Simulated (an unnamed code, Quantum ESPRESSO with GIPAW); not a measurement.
# Solid-state NMR of CaZnF4 by GIPAW

Aim: the magnetic shielding of every site in CaZnF4.

Main program and level: Quantum ESPRESSO with GIPAW 8.0dev (patched build); DFT, PBEsol, plane-wave PAW (pslibrary 1.0.0 recipes), scalar-relativistic, GIPAW; a patched development version of the program.

## Step 1: Starting point

The structure is tetragonal, space group I4_1/a (No. 88). The conventional cell has a = 5.323 Å, b = 5.323 Å, c = 11.012 Å, α = 90.00°, β = 90.00°, γ = 90.00°. Nearest to Zn lie 4 F at 1.93 Å. Nearest to Ca lie 8 F at 2.31 to 2.42 Å. Nearest to F lie 1 Zn at 1.93 Å and 2 Ca at 2.31 to 2.42 Å. Farther neighbours and most contacts between anions are not listed.

As a file:

```cif
data_structure
_symmetry_space_group_name_H-M 'I4_1/a:1'
_symmetry_Int_Tables_number 88
_cell_length_a 5.3230
_cell_length_b 5.3230
_cell_length_c 11.0120
_cell_angle_alpha 90.000
_cell_angle_beta 90.000
_cell_angle_gamma 90.000
_cell_volume 312.02
loop_
_atom_site_label
_atom_site_type_symbol
_atom_site_symmetry_multiplicity
_atom_site_Wyckoff_symbol
_atom_site_fract_x
_atom_site_fract_y
_atom_site_fract_z
_atom_site_occupancy
Zn1 Zn 4 a 0.00000 0.50000 0.25000 1
Ca1 Ca 4 b 0.50000 0.00000 0.25000 1
F1 F 16 f 0.34000 0.76500 0.40800 1
```

The cell is an entry of the Crystallography Open Database; it need not be the form that is stable at ambient conditions.

## Step 2: Self-consistent run

The shielding is a linear response of the occupied states, which this run provides. It is converged far beyond what an energy needs, since the response uses the wavefunctions themselves. No empty states are asked for: the response is solved without them. The mesh has a spacing of 0.42 Å⁻¹ at most. The PAW files were made with ld1.x from the pslibrary 1.0.0 recipes, with GIPAW reconstruction switched on (the recipe of F slightly mended, as the packaged one fails to give a sound file).

scf.in

```
&control
  calculation = 'scf'
  prefix = 'x'
  outdir = './tmp/'
  pseudo_dir = './'
/
&system
  ibrav = 0
  nat = 12
  ntyp = 3
  ecutwfc = 55
  ecutrho = 330
  nbnd = 50
/
&electrons
  conv_thr = 1.0d-10
  mixing_beta = 0.7
  electron_maxstep = 100
/
ATOMIC_SPECIES
  Zn 65.380 Zn.pbesol-dn-kjpaw_psl.1.0.0-gipaw.UPF
  Ca 40.078 Ca.pbesol-spn-kjpaw_psl.1.0.0-gipaw.UPF
  F 18.998 F.pbesol-n-kjpaw_psl.1.0.0-gipaw.UPF
CELL_PARAMETERS angstrom
  -2.66150000 2.66150000 5.50600000
  2.66150000 -2.66150000 5.50600000
  2.66150000 2.66150000 -5.50600000
ATOMIC_POSITIONS crystal
  Zn 0.75000000 0.25000000 0.50000000
  Zn 0.00000000 0.00000000 0.00000000
  Ca 0.25000000 0.75000000 0.50000000
  Ca 0.50000000 0.50000000 0.00000000
  F 0.17300000 0.74800000 0.10500000
  F 0.81800000 0.42300000 0.92500000
  F 0.64300000 0.06800000 0.89500000
  F 0.49800000 0.89300000 0.07500000
  F 0.57700000 0.50200000 0.39500000
  F 0.93200000 0.82700000 0.57500000
  F 0.10700000 0.18200000 0.60500000
  F 0.25200000 0.35700000 0.42500000
K_POINTS automatic
  4 4 4 0 0 0
```

Command:

```console
> mpirun -np 4 pw.x -nk 4 -in scf.in > scf.out
```

Log:

```text
using ibrav=0 with symmetry is DISCOURAGED, use correct ibrav instead

     bravais-lattice index     =            0
     lattice parameter (alat)  =      12.6037  a.u.
     unit-cell volume          =    1052.7997 (a.u.)^3
     number of atoms/cell      =           12
     number of atomic types    =            3
     number of electrons       =       100.00
     number of Kohn-Sham states=           50
     kinetic-energy cutoff     =      55.0000  Ry
     charge density cutoff     =     330.0000  Ry
     scf convergence threshold =      1.0E-10
     mixing beta               =       0.7000
     number of iterations used =            8  plain     mixing
     Exchange-correlation= SLA-PW-PSX-PSC
                           (   1   4  10   8   0   0   0)
[...]
Zn               12.00    65.38000     Zn( 1.00)
     Ca               10.00    40.07800     Ca( 1.00)
     F                 7.00    18.99800     F ( 1.00)

      8 Sym. Ops., with inversion, found ( 4 have fractional translation)
[...]
number of k points=    14
[...]
Dense  grid:   106453 G-vectors     FFT dimensions: (  80,  80,  80)

     Smooth grid:    58077 G-vectors     FFT dimensions: (  60,  60,  60)

     Check: negative core charge=   -0.000003

     Initial potential from superposition of free atoms

     starting charge      99.9838, renormalised to     100.0000
     Starting wfcs are   66 randomized atomic wfcs

     Self-consistent Calculation

     iteration #  1     ecut=    55.00 Ry     beta= 0.70
     Davidson diagonalization with overlap
     ethr =  1.00E-02,  avg # of iterations =  2.0

     total energy              =   -1216.24330901 Ry
     estimated scf accuracy    <       1.35324741 Ry

     iteration #  2     ecut=    55.00 Ry     beta= 0.70
     Davidson diagonalization with overlap
     ethr =  1.35E-03,  avg # of iterations =  5.1

     total energy              =   -1216.78476146 Ry
     estimated scf accuracy    <       1.23449666 Ry

     iteration #  3     ecut=    55.00 Ry     beta= 0.70
     Davidson diagonalization with overlap
     ethr =  1.23E-03,  avg # of iterations =  2.0

     total energy              =   -1216.98113364 Ry
     estimated scf accuracy    <       0.03251589 Ry

[...]
total energy              =   -1217.03025716 Ry
[...]
iteration # 15     ecut=    55.00 Ry     beta= 0.70
     Davidson diagonalization with overlap
     ethr =  1.02E-12,  avg # of iterations =  2.0

     total energy              =   -1217.03025716 Ry
     estimated scf accuracy    <          2.5E-10 Ry

     iteration # 16     ecut=    55.00 Ry     beta= 0.70
     Davidson diagonalization with overlap
     ethr =  2.48E-13,  avg # of iterations =  5.6

     End of self-consistent calculation
     [one-electron energies left out]

!    total energy              =   -1217.03025716 Ry
     total all-electron energy =    -11491.847378 Ry
     estimated scf accuracy    <          1.2E-11 Ry

     The total energy is the sum of the following terms:
     one-electron contribution =    -372.50968674 Ry
     hartree contribution      =     262.98910402 Ry
     xc contribution           =    -193.45366792 Ry
     ewald contribution        =    -525.45880372 Ry
     one-center paw contrib.   =    -388.59720280 Ry

     convergence has been achieved in  16 iterations
[...]
JOB DONE.
```

Run time: 96 s. Hardware: 4 MPI ranks of Arm Neoverse V2, shared host; peak memory 1 GiB.

It converged in 16 cycles to an estimated accuracy of 1e-11 Ry, on 14 irreducible k-points.

## Step 3: GIPAW: job nmr

A uniform field breaks periodicity, so gipaw.x applies it as a wave of small q and takes the limit. It solves for the first-order states, builds the induced current and gets the field at each nucleus by Biot–Savart; the PAW spheres add what the smooth waves miss near the nuclei. pawproj makes the reconstruction use the PAW data sets' own projectors.

nmr.in

```
&inputgipaw
  job = 'nmr'
  prefix = 'x'
  tmp_dir = './tmp/'
  restart_mode = 'from_scratch'
  verbosity = 'low'
  q_gipaw = 0.01
  spline_ps = .true.
  conv_threshold = 1.0d-14
  use_nmr_macroscopic_shape = .false.
  pawproj(1) = .true.
  pawproj(2) = .true.
  pawproj(3) = .true.
/
```

Command:

```console
> mpirun -np 4 gipaw.x -in nmr.in > nmr.out
```

Log:

```text
[banner, memory and clock lines left out]
[a note of our patched build left out]

     Parallelizing q-star over 1 images

     IMPORTANT: XC functional enforced from input :
     Exchange-correlation= PBESOL
                           (   1   4  10   8   0   0   0)
     Any further DFT definition will be discarded
     Please, verify this is what you really want

     Check: negative core charge=   -0.000003
[...]
projs nearly linearly dependent: l=0  n1,n2= 1, 2  s=  0.99168239
[...]
alpha_pv=     72.0182 eV

     spline_ps is .false., expect some extrapolation errors

     q-space interpolation up to    66.00 Rydberg

     GIPAW job: nmr
     NMR macroscopic correction: no
[...]
Computing the magnetic susceptibility     isolve=0    ethr=  0.1000E-13
     Starting from scratch
     k-point #    1 of    14      pool #  1    cpu time:       1.4
[...]
End of magnetic susceptibility calculation

     f-sum rule (1st term):
           -77.6870          0.0000          0.0000
            -0.0000        -77.6870          0.0000
            -0.0000         -0.0000        -77.6483

     f-sum rule (2nd term):
            -3.5144         -0.0000         -0.0000
             0.0000         -3.5144         -0.0000
            -0.0000         -0.0000         -3.5531

     f-sum rule (should be   -81.1828):
           -81.2015          0.0000          0.0000
            -0.0000        -81.2015          0.0000
            -0.0000         -0.0000        -81.2014

[... susceptibilities left out ...]
     Contributions to the NMR chemical shifts: -------------------------------

     Macroscopic shape contribution in ppm:                    0.00
             0.0000          0.0000          0.0000
             0.0000          0.0000          0.0000
             0.0000          0.0000          0.0000

     Core contribution in ppm:

     Atom  1  Zn  pos: (  0.000000  0.399051  0.412770)  core sigma:        2274.59
     Atom  2  Zn  pos: (  0.000000  0.000000  0.000000)  core sigma:        2274.59
     Atom  3  Ca  pos: (  0.399051  0.000000  0.412770)  core sigma:        1264.01
     Atom  4  Ca  pos: (  0.000000  0.000000  0.825540)  core sigma:        1264.01
     Atom  5  F   pos: (  0.271355 -0.187554  0.673641)  core sigma:         305.83
     Atom  6  F   pos: (  0.211497  0.526747  0.260871)  core sigma:         305.83
     Atom  7  F   pos: (  0.127696  0.586605 -0.151899)  core sigma:         305.83
     Atom  8  F   pos: (  0.187554 -0.127696  1.086411)  core sigma:         305.83
     Atom  9  F   pos: (  0.127696  0.187554  0.564669)  core sigma:         305.83
     Atom 10  F   pos: (  0.187554  0.271355  0.977440)  core sigma:         305.83
     Atom 11  F   pos: (  0.271355  0.211497 -0.260871)  core sigma:         305.83
     Atom 12  F   pos: (  0.211497  0.127696  0.151899)  core sigma:         305.83

     Bare contribution in ppm:

     Atom  1  Zn  pos: (  0.000000  0.399051  0.412770)  bare sigma:          39.02
[...]
Atom  2  Zn  pos: (  0.000000  0.000000  0.000000)  bare sigma:          39.02
[...]
Atom  3  Ca  pos: (  0.399051  0.000000  0.412770)  bare sigma:         107.19
[...]
Atom  4  Ca  pos: (  0.000000  0.000000  0.825540)  bare sigma:         107.19
[...]
Atom  5  F   pos: (  0.271355 -0.187554  0.673641)  bare sigma:          87.13
[...]
Atom  6  F   pos: (  0.211497  0.526747  0.260871)  bare sigma:          87.13
[...]
Atom  7  F   pos: (  0.127696  0.586605 -0.151899)  bare sigma:          87.13
[...]
Atom  8  F   pos: (  0.187554 -0.127696  1.086411)  bare sigma:          87.13
[...]
Atom  9  F   pos: (  0.127696  0.187554  0.564669)  bare sigma:          87.13
[...]
Atom 10  F   pos: (  0.187554  0.271355  0.977440)  bare sigma:          87.13
[...]
Atom 11  F   pos: (  0.271355  0.211497 -0.260871)  bare sigma:          87.13
[...]
Atom 12  F   pos: (  0.211497  0.127696  0.151899)  bare sigma:          87.13
[...]
Diamagnetic contribution in ppm:

     Atom  1  Zn  pos: (  0.000000  0.399051  0.412770)  dia sigma:         215.46
[...]
Atom  2  Zn  pos: (  0.000000  0.000000  0.000000)  dia sigma:         215.46
[...]
Atom  3  Ca  pos: (  0.399051  0.000000  0.412770)  dia sigma:          -3.48
[...]
Atom  4  Ca  pos: (  0.000000  0.000000  0.825540)  dia sigma:          -3.48
[...]
Atom  5  F   pos: (  0.271355 -0.187554  0.673641)  dia sigma:          43.06
[...]
Atom  6  F   pos: (  0.211497  0.526747  0.260871)  dia sigma:          43.06
[...]
Atom  7  F   pos: (  0.127696  0.586605 -0.151899)  dia sigma:          43.06
[...]
Atom  8  F   pos: (  0.187554 -0.127696  1.086411)  dia sigma:          43.06
[...]
Atom  9  F   pos: (  0.127696  0.187554  0.564669)  dia sigma:          43.06
[...]
Atom 11  F   pos: (  0.271355  0.211497 -0.260871)  dia sigma:          43.06
[...]
Atom 12  F   pos: (  0.211497  0.127696  0.151899)  dia sigma:          43.06
[...]
Paramagnetic contribution in ppm:

     Atom  1  Zn  pos: (  0.000000  0.399051  0.412770)  para sigma:         952.74
[...]
Atom  2  Zn  pos: (  0.000000  0.000000  0.000000)  para sigma:         952.74
[...]
Atom  3  Ca  pos: (  0.399051  0.000000  0.412770)  para sigma:        -496.38
[...]
Atom  4  Ca  pos: (  0.000000  0.000000  0.825540)  para sigma:        -496.38
[...]
Atom  5  F   pos: (  0.271355 -0.187554  0.673641)  para sigma:         170.72
[...]
Atom  6  F   pos: (  0.211497  0.526747  0.260871)  para sigma:         170.72
[...]
Atom  7  F   pos: (  0.127696  0.586605 -0.151899)  para sigma:         170.72
[...]
Atom  8  F   pos: (  0.187554 -0.127696  1.086411)  para sigma:         170.72
[...]
Atom  9  F   pos: (  0.127696  0.187554  0.564669)  para sigma:         170.72
[...]
Atom 10  F   pos: (  0.187554  0.271355  0.977440)  para sigma:         170.72
[...]
Atom 11  F   pos: (  0.271355  0.211497 -0.260871)  para sigma:         170.72
[...]
Atom 12  F   pos: (  0.211497  0.127696  0.151899)  para sigma:         170.72
[...]
Paramagnetic US occ-occ contribution in ppm:

     Atom  1  Zn  pos: (  0.000000  0.399051  0.412770)  para_oo sigma:          -8.22
[...]
Atom  2  Zn  pos: (  0.000000  0.000000  0.000000)  para_oo sigma:          -8.22
[...]
Atom  3  Ca  pos: (  0.399051  0.000000  0.412770)  para_oo sigma:          -3.08
[...]
Atom  4  Ca  pos: (  0.000000  0.000000  0.825540)  para_oo sigma:          -3.08
[...]
Atom  5  F   pos: (  0.271355 -0.187554  0.673641)  para_oo sigma:          -0.65
[...]
Atom  6  F   pos: (  0.211497  0.526747  0.260871)  para_oo sigma:          -0.65
[...]
Atom  7  F   pos: (  0.127696  0.586605 -0.151899)  para_oo sigma:          -0.65
[...]
Atom  8  F   pos: (  0.187554 -0.127696  1.086411)  para_oo sigma:          -0.65
[...]
Atom  9  F   pos: (  0.127696  0.187554  0.564669)  para_oo sigma:          -0.65
[...]
Atom 10  F   pos: (  0.187554  0.271355  0.977440)  para_oo sigma:          -0.65
[...]
Atom 11  F   pos: (  0.271355  0.211497 -0.260871)  para_oo sigma:          -0.65
[...]
Atom 12  F   pos: (  0.211497  0.127696  0.151899)  para_oo sigma:          -0.65
[...]
Paramagnetic US L_R Q_R contribution in ppm:

     Atom  1  Zn  pos: (  0.000000  0.399051  0.412770)  para_lq sigma:       -1732.46
[...]
Atom  2  Zn  pos: (  0.000000  0.000000  0.000000)  para_lq sigma:       -1732.46
[...]
Atom  3  Ca  pos: (  0.399051  0.000000  0.412770)  para_lq sigma:         264.12
[...]
Atom  4  Ca  pos: (  0.000000  0.000000  0.825540)  para_lq sigma:         264.12
[...]
Atom  5  F   pos: (  0.271355 -0.187554  0.673641)  para_lq sigma:        -321.66
[...]
Atom  6  F   pos: (  0.211497  0.526747  0.260871)  para_lq sigma:        -321.66
[...]
Atom  7  F   pos: (  0.127696  0.586605 -0.151899)  para_lq sigma:        -321.66
[...]
Atom  8  F   pos: (  0.187554 -0.127696  1.086411)  para_lq sigma:        -321.66
[...]
Atom  9  F   pos: (  0.127696  0.187554  0.564669)  para_lq sigma:        -321.66
[...]
Atom 10  F   pos: (  0.187554  0.271355  0.977440)  para_lq sigma:        -321.66
[...]
Atom 11  F   pos: (  0.271355  0.211497 -0.260871)  para_lq sigma:        -321.66
[...]
Atom 12  F   pos: (  0.211497  0.127696  0.151899)  para_lq sigma:        -321.66
[...]
Total NMR chemical shifts in ppm: ---------------------------------------
     (adopting the Simpson convention for anisotropy and asymmetry)-----------

     Atom  1  Zn  pos: (  0.000000  0.399051  0.412770)  Total sigma:        1741.13
          1759.1520          0.0111         -0.0000
            -0.0111       1759.1520         -0.0000
             0.0000          0.0000       1705.0807

     Zn      1    anisotropy:    -54.07    eta:    0.0000
[...]
Atom  2  Zn  pos: (  0.000000  0.000000  0.000000)  Total sigma:        1741.13
[... its tensor is left out ...]
     Atom  3  Ca  pos: (  0.399051  0.000000  0.412770)  Total sigma:        1132.37
          1122.7228          0.2509          0.0000
            -0.2509       1122.7228          0.0000
             0.0000          0.0000       1151.6754

     Ca      3    anisotropy:     28.95    eta:    0.0000
[...]
Atom  4  Ca  pos: (  0.000000  0.000000  0.825540)  Total sigma:        1132.37
[... its tensor is left out ...]
     Atom  5  F   pos: (  0.271355 -0.187554  0.673641)  Total sigma:         284.43
           286.8252          4.3145        -24.6497
             3.6052        278.6842        -15.9361
           -28.2317        -13.7530        287.7745

     F       5    anisotropy:     50.90    eta:    0.5788
[...]
Atom  6  F   pos: (  0.211497  0.526747  0.260871)  Total sigma:         284.43
[... its tensor is left out ...]
     Atom  7  F   pos: (  0.127696  0.586605 -0.151899)  Total sigma:         284.43
[... its tensor is left out ...]
     Atom  8  F   pos: (  0.187554 -0.127696  1.086411)  Total sigma:         284.43
[... its tensor is left out ...]
     Atom  9  F   pos: (  0.127696  0.187554  0.564669)  Total sigma:         284.43
[... its tensor is left out ...]
     Atom 10  F   pos: (  0.187554  0.271355  0.977440)  Total sigma:         284.43
[... its tensor is left out ...]
     Atom 11  F   pos: (  0.271355  0.211497 -0.260871)  Total sigma:         284.43
[... its tensor is left out ...]
     Atom 12  F   pos: (  0.211497  0.127696  0.151899)  Total sigma:         284.43
[... its tensor is left out ...]
```

It took 24 min on 4 MPI ranks; peak memory 0.8 GiB.

The f-sum rule is met to 0.019 of 81.2 (0.02 %). Converged shieldings require that this miss be small, but a small miss does not prove them.

From the symmetric part of each tensor, with principal values σ11 ≤ σ22 ≤ σ33: σ_iso is their mean, the span is σ33 − σ11 and the skew 3(σ_iso − σ22)/span. (gipaw.x prints an anisotropy in another convention.)

| site | atom no. | atoms in cell | σ_iso (ppm) | span (ppm) | skew |
| --- | --- | --- | --- | --- | --- |
| Zn | 1 | 2 | 1741 | 54 | -1.00 |
| Ca | 3 | 2 | 1132 | 29 | 1.00 |
| F | 5 | 8 | 284.4 | 60.7 | 0.35 |

The macroscopic shape term is switched off. For a spherical sample the valence susceptibility of this run would add about 8 ppm to every site, a rough estimate, since the susceptibility converges slowly and lacks part of the PAW terms. Differences within the crystal don't depend on it, but shieldings of different compounds can't be compared to better than a few ppm without it.

An axis of order three or more runs through Zn and Ca, so two principal values coincide and the skew is ±1. In this run the largest span is that of F (site symmetry 1), with principal values 257.6, 277.3 and 318.4 ppm.

How the isotropic values are made up (ppm). The core part is that of the free atom's core; bare is the current of the smooth valence states; the last two are what the PAW spheres add to the diamagnetic and the paramagnetic current:

| site | core | bare | reconstruction, dia | reconstruction, para |
| --- | --- | --- | --- | --- |
| Zn | 2274.6 | 39.0 | 215.5 | -787.9 |
| Ca | 1264.0 | 107.2 | -3.5 | -235.3 |
| F | 305.8 | 87.1 | 43.1 | -151.6 |

43Ca and 67Zn also have a quadrupolar coupling here. It is not given: on PAW files the efg job of this gipaw.x leaves out the augmentation charge of neighbouring atoms and can miss by tens of per cent.

## Step 4: From shieldings to shifts

Covalently bonded atoms count as neighbours within 1.18 times the sum of their radii. Otherwise a cation's neighbours lie within 1.2 times its shortest bond (1.3 for large cations, each anion's radius taken off where they differ), and an anion's are the cations that count it.

| site | atom no. | atoms in cell | surroundings | bonds (Å) | σ_iso (ppm) |
| --- | --- | --- | --- | --- | --- |
| Zn | 1 | 2 | ZnF4 | 1.934 | 1741 |
| Ca | 3 | 2 | CaF8 | 2.31 to 2.42 | 1132 |
| F | 5 | 8 | bound to ZnCa2 | 1.93 to 2.42 | 284.4 |

## Step 5: Results

```json
{
  "19F shielding without shape term": "284.4 ppm",
  "43Ca shielding without shape term": "1132 ppm",
  "67Zn shielding without shape term": "1741 ppm"
}
```

**Reading.** 19F has one site (bound to ZnCa2), with isotropic shielding 284.4 ppm (shape term left out). A shift needs a reference, δ = σ_ref − σ, fixed on measured compounds; for 19F of this kind at this level too few were at hand, or they scattered too widely about a line, so none is given. No sound run at another cutoff or mesh is at hand, so convergence rests on the f-sum rule and on experience with these files. Semilocal functionals place the empty 3d states of Ca too low, which is known to deshield neighbouring F too much. This build of gipaw.x prints that it is not audited and that its numbers are no references by themselves. It also reports spline_ps as false although the input sets it; why was not traced.

[Banner, clock, file and message-heading lines were taken out of the pw.x and gipaw.x logs.]

[Logs are printed without paths, hosts, clocks, repeated set-up lines and the standing remarks that a program may print on its own settings, such as how far it seeks lower states.]

[Hosts, paths, dates, database ids (printed as entryN), source tags and the programs' standing remarks are cut or masked in the printed files.]

[Where no reference line passes its bar on scatter, no shift is given, so a measured shift of this compound may stand uncompared.]
